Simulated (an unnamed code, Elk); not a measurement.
# CdF2 (model structure) sheet: optical absorption, part 2 of 2

A sheet has no bulk dielectric constant, so the results for CdF2 (model structure) are given per area. The structure is a model built here, which may or may not match a known phase. The cell is first relaxed with the unnamed code.

Elk 11.2.3 (patched build); DFT, PBE, all-electron APW+lo, Dirac cores, scalar-relativistic bands, independent-particle optical response without local fields.

So far: Starting point; Relaxation.

### 3. Ground state

First the ground state: is it a metal or has it a gap?

This step: DFT, PBE, all-electron APW+lo, Dirac cores, scalar-relativistic bands, ground state (Elk 11.2.3 (patched build)).

The cell differs from the one that the last finished run ended in (c 28.211 → 18.875 Å).

elk.in

```
tasks
  0
  120

xctype
  20

nempty
  30

lorbcnd
  .true.

rgkmax
  7.0

swidth
  0.0018375

maxscl
  100

epsengy
  1e-05

sppath
  './'

avec
  7.297911556150 0.000000000000 0.000000000000
  0.000000000000 7.297911556150 0.000000000000
  0.000000000000 0.000000000000 35.668311221852

atoms
  2
  'Cd.in'
  1
  1.000000000000 0.000000000000 0.500000000000   0.000 0.000 0.000
  'F.in'
  2
  0.500000000000 0.000000000000 0.450388090700   0.000 0.000 0.000
  0.000000000000 0.500000000000 0.549611909300   0.000 0.000 0.000

ngridk
  15 15 1
```

Started as:

```bash
$ OMP_NUM_THREADS=4 elk
```

Numbers of over 12 decimals in the logs are rounded to 6 here.

Output:

```text
┌─────────────────────────┐
│ Elk code version 11.2.3 │
└─────────────────────────┘

All units are atomic (Hartree, Bohr, etc.)

┌─────────────────────────────────────────────────┐
│ Ground-state run starting from atomic densities │
└─────────────────────────────────────────────────┘

Lattice vectors :
   7.297911556       0.000000000       0.000000000
   0.000000000       7.297911556       0.000000000
   0.000000000       0.000000000       35.66831122

Reciprocal lattice vectors :
  0.8609566256       0.000000000       0.000000000
   0.000000000      0.8609566256       0.000000000
   0.000000000       0.000000000      0.1761559517

Unit cell volume      :    1899.676888
Brillouin zone volume :   0.1305749493

Muffin-tin inner radius fraction :   0.1000000000E-01

Nuclei treated as point charges

Species : 1 (Cd)
 parameters loaded from : Cd.in
 name : cadmium
 nuclear charge    :   -48.00000000
 electronic charge :    48.00000000
 atomic mass :    204912.7176
 muffin-tin radius :    2.263921585
 number of radial points in muffin-tin :   1193
 inner part over the whole radius :   0.9971442763E-02
 number on inner part of muffin-tin    :    847
 approximate nuclear radius :   0.8708852602E-04
 number of mesh points to nuclear radius :    430
 atomic positions (lattice), magnetic fields (Cartesian) :
  1 :   0.00000000  0.00000000  0.00000000    0.00000000  0.00000000  0.00000000

Species : 2 (F)
 parameters loaded from : F.in
 name : fluorine
 nuclear charge    :   -9.000000000
 electronic charge :    9.000000000
 atomic mass :    34631.97045
 muffin-tin radius :    1.741478142
 number of radial points in muffin-tin :    593
 inner part over the whole radius :   0.9878355825E-02
 number on inner part of muffin-tin    :    408
 approximate nuclear radius :   0.5278478738E-04
 number of mesh points to nuclear radius :    176
 atomic positions (lattice), magnetic fields (Cartesian) :
  1 :   0.50000000  0.00000000  0.95038809    0.00000000  0.00000000  0.00000000
  2 :   0.00000000  0.50000000  0.04961191    0.00000000  0.00000000  0.00000000

Total number of atoms per unit cell :    3
Total muffin-tin volume :    92.84994743
 ratio of muffin-tin to unit cell volume :   0.4887670530E-01

Spin treatment :
 spin-unpolarised

Number of Bravais lattice symmetries :   16
Number of crystal symmetries         :    8
Crystal has no inversion symmetry
Complex Hermitian eigensolver will be used

k-point grid :     15    15     1
k-point offset :    0.000000000       0.000000000       0.000000000
k-point set is reduced with full crystal symmetry group
Total number of k-points :       36

Muffin-tin radius times maximum |G+k| :    7.000000000
 using average radius
Maximum |G+k| for APW functions       :    3.654158045
Maximum (1/2)|G+k|²                   :    6.676435509
Maximum |G| for potential and density :    12.00000000
Constant for pseudocharge density :    7
 order of it for each species :   14  14
 order of it for pair densities of each species (exact exchange by exxq0 0: 14) :   14   7
Radial integration step length :    1

G-vector grid sizes :     28    28   140
Number of G-vectors :    55321

Maximum angular momentum used for
 APW functions            :    8
 outer part of muffin-tin :    6
 inner part of muffin-tin :    2

Total nuclear charge    :   -66.00000000
Total core charge       :    34.00000000
Total valence charge    :    32.00000000
Total excess charge     :    0.000000000
Total electronic charge :    66.00000000

Effective Wigner radius, rₛ :    1.901147144

Number of empty states         :     90
Total number of valence states :    107
Total number of core states    :     34

Conduction state local-orbitals added automatically
Third-order local-orbitals added for an l without core states : F
Total number of local-orbitals :    180

Exchange-correlation functional :     20     0     0
 Perdew-Burke-Ernzerhof, Phys. Rev. Lett. 77, 3865 (1996)
 gradient requirement :    1
 generalised gradient approximation (GGA)

Smearing type :    3
 Fermi-Dirac
Smearing width :   0.1837500000E-02
Effective electronic temperature (K) :    580.2366081

Mixing type :    3
 Broyden mixing, J. Phys. A: Math. Gen. 17, L317 (1984)

Kohn-Sham potential initialised from atomic data

┌──────────────────────────────┐
│ Self-consistent loop started │
└──────────────────────────────┘

┌─────────────────┐
│ Loop number : 1 │
└─────────────────┘

Energies :
 Fermi                       :    -0.301589
 sum of occupied eigenvalues :     -3481.5420469818
 electron kinetic            :      6069.4071782608
 core electron kinetic       :      5831.0009606990
 Coulomb                     :     -11689.374913587
 Coulomb potential           :     -9319.9922215905
 nuclear-nuclear             :      637.44982576544
 electron-nuclear            :     -15335.743346881
 Hartree                     :      3008.9186075283
 Madelung                    :     -7029.3788027916
 xc potential                :     -230.95700365207
 exchange                    :     -172.81068753530
 correlation                 :     -3.180645
 electron entropic           :    -0.44878715397285E-11
 total energy                :     -5795.9590678891

Density of states at Fermi energy :   0.5441445068E-07
 (states/Hartree/unit cell)

Estimated indirect band gap :   0.1822182164
 from k-point 22 to k-point 1
Estimated direct band gap   :   0.1904112244
 at k-point 2

Charges :
 core                        :    34.00000000
 valence                     :    32.00000000
 interstitial                :    2.753956080
 muffin-tins (core leakage)
  species : 1 (Cd)
   atom 1                    :    45.61392086     (  0.1479442780E-02)
  species : 2 (F)
   atom 1                    :    8.816061530     ( -0.2835314574E-06)
   atom 2                    :    8.816061530     ( -0.2835314574E-06)
 total in muffin-tins        :    63.24604392
 total calculated charge     :    65.99829173
 total charge                :    66.00000000
 error                       :   0.1708269275E-02

┌─────────────────┐
│ Loop number : 2 │
└─────────────────┘

Energies :
 Fermi                       :    -0.300847
 sum of occupied eigenvalues :     -3481.5250639806
 electron kinetic            :      6069.2574367494
 core electron kinetic       :      5830.9278882288
 Coulomb                     :     -11689.338936723
 Coulomb potential           :     -9319.9344344850
 nuclear-nuclear             :      637.44982576544
 electron-nuclear            :     -15335.728877952
 Hartree                     :      3008.9401154635
 Madelung                    :     -7029.3717194806
 xc potential                :     -230.84806624490
 exchange                    :     -172.80071769090
 correlation                 :     -3.180557
 electron entropic           :    -0.44860040550659E-11
 total energy                :     -5796.0627747612

Density of states at Fermi energy :   0.5440896313E-07
 (states/Hartree/unit cell)

Estimated indirect band gap :   0.1818523016
 from k-point 22 to k-point 1
Estimated direct band gap   :   0.1900934591
 at k-point 2

Charges :
 core                        :    34.00000000
 valence                     :    32.00000000
 interstitial                :    2.762729251
 muffin-tins (core leakage)
  species : 1 (Cd)
   atom 1                    :    45.61825968     (  0.1478423342E-02)
  species : 2 (F)
   atom 1                    :    8.809505534     ( -0.2835296518E-06)
   atom 2                    :    8.809505534     ( -0.2835296518E-06)
 total in muffin-tins        :    63.23727075
 total calculated charge     :    65.99829220
 total charge                :    66.00000000
 error                       :   0.1707796820E-02

RMS change in Kohn-Sham potential (target) :   0.8864890263     (  0.1000000000E-05)
Absolute change in total energy (target)   :   0.1037068721     (  0.1000000000E-04)

[... 12 loops left out ...]

┌──────────────────┐
│ Loop number : 15 │
└──────────────────┘

Energies :
 Fermi                       :    -0.222895
 sum of occupied eigenvalues :     -3479.3627746887
 electron kinetic            :      6066.7672717817
 core electron kinetic       :      5830.4280529703
 Coulomb                     :     -11687.054371471
 Coulomb potential           :     -9317.4378804565
 nuclear-nuclear             :      637.44982576544
 electron-nuclear            :     -15333.640272122
 Hartree                     :      3009.1360748863
 Madelung                    :     -7028.3354312425
 xc potential                :     -228.69216601388
 exchange                    :     -172.38354865301
 correlation                 :     -3.176518
 electron entropic           :    -0.44691909851942E-11
 total energy                :     -5795.8471667029

Density of states at Fermi energy :   0.5441354180E-07
 (states/Hartree/unit cell)

Estimated indirect band gap :   0.1406775331
 from k-point 17 to k-point 1
Estimated direct band gap   :   0.1454729212
 at k-point 1

Charges :
 core                        :    34.00000000
 valence                     :    32.00000000
 interstitial                :    3.119559928
 muffin-tins (core leakage)
  species : 1 (Cd)
   atom 1                    :    45.82062230     (  0.1449632234E-02)
  species : 2 (F)
   atom 1                    :    8.529908884     ( -0.2834963611E-06)
   atom 2                    :    8.529908884     ( -0.2834963611E-06)
 total in muffin-tins        :    62.88044007
 total calculated charge     :    65.99829721
 total charge                :    66.00000000
 error                       :   0.1702794264E-02

RMS change in Kohn-Sham potential (target) :   0.2244385825E-06 (  0.1000000000E-05)
Absolute change in total energy (target)   :   0.5077090464E-06 (  0.1000000000E-04)

Convergence targets achieved

┌──────────────────┐
│ Loop number : 16 │
└──────────────────┘

Energies :
 Fermi                       :    -0.222895
 sum of occupied eigenvalues :     -3479.3627762570
 electron kinetic            :      6066.7672658440
 core electron kinetic       :      5830.4280497178
 Coulomb                     :     -11687.054367347
 Coulomb potential           :     -9317.4378759525
 nuclear-nuclear             :      637.44982576544
 electron-nuclear            :     -15333.640268369
 Hartree                     :      3009.1360752568
 Madelung                    :     -7028.3354293703
 xc potential                :     -228.69216614854
 exchange                    :     -172.38354860006
 correlation                 :     -3.176518
 electron entropic           :    -0.44691924440225E-11
 total energy                :     -5795.8471684675

Density of states at Fermi energy :   0.5441352788E-07
 (states/Hartree/unit cell)

Estimated indirect band gap :   0.1406775214
 from k-point 17 to k-point 1
Estimated direct band gap   :   0.1454729136
 at k-point 1

Charges :
 core                        :    34.00000000
 valence                     :    32.00000000
 interstitial                :    3.119559751
 muffin-tins (core leakage)
  species : 1 (Cd)
   atom 1                    :    45.82062231     (  0.1449632209E-02)
  species : 2 (F)
   atom 1                    :    8.529908968     ( -0.2834958726E-06)
   atom 2                    :    8.529908968     ( -0.2834958726E-06)
 total in muffin-tins        :    62.88044025
 total calculated charge     :    65.99829721
 total charge                :    66.00000000
 error                       :   0.1702794327E-02

┌──────────────────────────────┐
│ Self-consistent loop stopped │
└──────────────────────────────┘

Warning : core states of species 1 leak from the muffin-tin :   0.1449632209E-02

Warning : the occupied levels lie far from the species files' linearisation energy :   0.5155588832

Wrote STATE.OUT
```

Read-outs, printed or worked out from the files:

```
total energy           : -5796 Ha
Fermi energy           : -6.065 eV
DOS at the Fermi level : 2.00e-9 states/eV/cell
gap on the k-mesh      : 3.828 eV
direct gap on the mesh : 3.959 eV
```

There is a gap, 3.83 eV on this mesh (points off the mesh can give less), so no carriers' term is needed.

### 4. Independent particles

With the density converged, the vertical transitions are summed over the zone.

This step: DFT, PBE, all-electron APW+lo, Dirac cores, scalar-relativistic bands, independent-particle optical response without local fields (Elk 11.2.3 (patched build)).

elk.in, as its differences from that of step 3:

```diff
@@ -1,4 +1,7 @@
 tasks
-  0
-  120
+  121
+
+optcomp
+  1 1
+  3 3
 
@@ -17,9 +20,7 @@
 swidth
-  0.0018375
+  0.0073499
 
-maxscl
-  100
-
-epsengy
-  1e-05
+wplot
+  400 100 0
+  0.0 0.55124
```

Started as:

```bash
$ OMP_NUM_THREADS=4 elk
```

Output:

```text
┌─────────────────────────────────┐
│ Elk code version 11.2.3 started │
└─────────────────────────────────┘

Info(readinput): the functional depends on the density's gradient
 muffin-tin radial points multiplied by    2.00000
 (not where nrmtscf is given)

┌────────────────────┐
│ Current task : 121 │
└────────────────────┘
Info(checkmt): changed muffin-tin radius of species 1 (Cd) from   2.6000 to   2.2639
Info(checkmt): changed muffin-tin radius of species 2 (F) from   2.0000 to   1.7415

Info(findsymcrys): atomic basis shift (lattice) :
   0.000000000       0.000000000      0.5000000000
See GEOMETRY.OUT for new atomic positions

Info(dielectric):
 dielectric tensor written to EPSILON_ij.OUT
 optical conductivity written to SIGMA_ij.OUT
 for components
  i = 1, j = 1
  i = 3, j = 3

┌──────────────────┐
│ Elk code stopped │
└──────────────────┘
```

Read-outs, printed or worked out from the files:

| Quantity | Value |
| --- | --- |
| static polarisability along x | 0.4156 Å |
| strongest absorbance peak | 13.90 eV |
| peak absorbance | 3.473 % |

Values under the direct gap are tails of Lorentzian lines. Table of absorbance of the free sheet, E ∥ x by photon energy; read off at these points:

| photon energy (eV) | absorbance of the free sheet, E ∥ x (%) |
| --- | --- |
| 0.00 | 0 |
| 0.50 | 4.8e-4 |
| 1.00 | 0.00201 |
| 1.50 | 0.00497 |
| 2.00 | 0.0102 |
| 2.50 | 0.0199 |
| 3.00 | 0.0406 |
| 3.50 | 0.102 |
| 4.00 | 0.522 |
| 4.50 | 1.08 |
| 5.00 | 1.11 |
| 5.50 | 1.23 |
| 6.00 | 1.27 |
| 6.50 | 1.46 |
| 6.79 | 1.55 |
| 7.00 | 1.43 |
| 7.50 | 1.31 |
| 8.00 | 1.13 |
| 8.50 | 1.56 |
| 9.00 | 1.89 |
| 9.50 | 2.50 |
| 10.00 | 2.95 |
| 10.50 | 2.84 |
| 11.00 | 2.73 |
| 11.50 | 2.38 |
| 12.00 | 2.50 |
| 12.50 | 2.63 |
| 13.00 | 2.64 |
| 13.50 | 3.30 |
| 13.91 | 3.47 |
| 14.00 | 3.39 |
| 14.50 | 2.76 |

Values under the direct gap are tails of Lorentzian lines. Im polarisability per area, E ∥ x against photon energy; read off at these points:

| photon energy (eV) | Im polarisability per area, E ∥ x (Å) |
| --- | --- |
| 0.00 | 0 |
| 0.50 | 0.00150 |
| 1.00 | 0.00316 |
| 1.50 | 0.00520 |
| 2.00 | 0.00803 |
| 2.50 | 0.0125 |
| 3.00 | 0.0212 |
| 3.50 | 0.0459 |
| 4.00 | 0.206 |
| 4.50 | 0.382 |
| 5.00 | 0.354 |
| 5.50 | 0.355 |
| 6.00 | 0.337 |
| 6.50 | 0.357 |
| 7.00 | 0.325 |
| 7.50 | 0.278 |
| 8.00 | 0.224 |
| 8.50 | 0.292 |
| 9.00 | 0.336 |
| 9.50 | 0.424 |
| 10.00 | 0.477 |
| 10.50 | 0.438 |
| 11.00 | 0.400 |
| 11.50 | 0.333 |
| 12.00 | 0.336 |
| 12.50 | 0.339 |
| 13.00 | 0.328 |
| 13.50 | 0.397 |
| 13.88 | 0.407 |
| 14.00 | 0.393 |
| 14.50 | 0.307 |

The Re polarisability per area, E ∥ x by photon energy:

| photon energy (eV) | Re polarisability per area, E ∥ x (Å) |
| --- | --- |
| 0.0 | 0.416 |
| 0.5 | 0.418 |
| 1.0 | 0.423 |
| 1.5 | 0.433 |
| 2.0 | 0.450 |
| 2.5 | 0.474 |
| 3.0 | 0.514 |
| 3.5 | 0.587 |
| 4.0 | 0.717 |
| 4.5 | 0.514 |
| 5.0 | 0.441 |
| 5.5 | 0.373 |
| 6.0 | 0.343 |
| 6.5 | 0.320 |
| 7.0 | 0.234 |
| 7.5 | 0.229 |
| 8.0 | 0.286 |
| 8.5 | 0.335 |
| 9.0 | 0.338 |
| 9.5 | 0.311 |
| 10.0 | 0.205 |
| 10.5 | 0.128 |
| 11.0 | 0.0696 |
| 11.5 | 0.0874 |
| 12.0 | 0.0985 |
| 12.5 | 0.0819 |
| 13.0 | 0.110 |
| 13.5 | 0.0694 |
| 14.0 | -0.0292 |
| 14.5 | -0.0584 |

### 5. Summary of results

- static polarisability along x: 0.416 Å
- strongest absorbance peak: 13.9 eV
- peak absorbance: 3.47 %

What this shows: At this level (PBE, independent particles) the CdF2 sheet has a static in-plane polarisability of 0.42 Å and absorbs 0.0 % of green light at normal incidence. In the base run the highest peak of the absorbance is 3.5 % of normally incident light, at 13.90 eV (E ∥ x, up to 15 eV). On the mesh the gap is 3.83 eV and the least direct gap 3.96 eV, so on this mesh the band edges lie at different points. Excitons and phonon-assisted transitions are missing, and so are local fields; PBE gaps are as a rule too small, which pulls the onset down and the polarisability up. The sum runs over mesh points, so small or evenly spaced maxima can still be ripples of the mesh. In the base run the cell is 18.9 Å high, and the in-plane polarisability is (ε − 1) times that height over 4π; a run in another cell uses its own height. Besides steps told in other documents, this task had 3 steps that ran out of time; those not told in a step above aren't shown.

[Machine, clock and banner lines and Python warnings are left out of the logs.]

[Logs are printed without paths, hosts, clocks, repeated set-up lines and the standing remarks that a program may print on its own settings, such as how far it seeks lower states.]

[Hosts, paths, dates, database ids (printed as entryN), source tags and the programs' standing remarks are cut or masked in the printed files.]
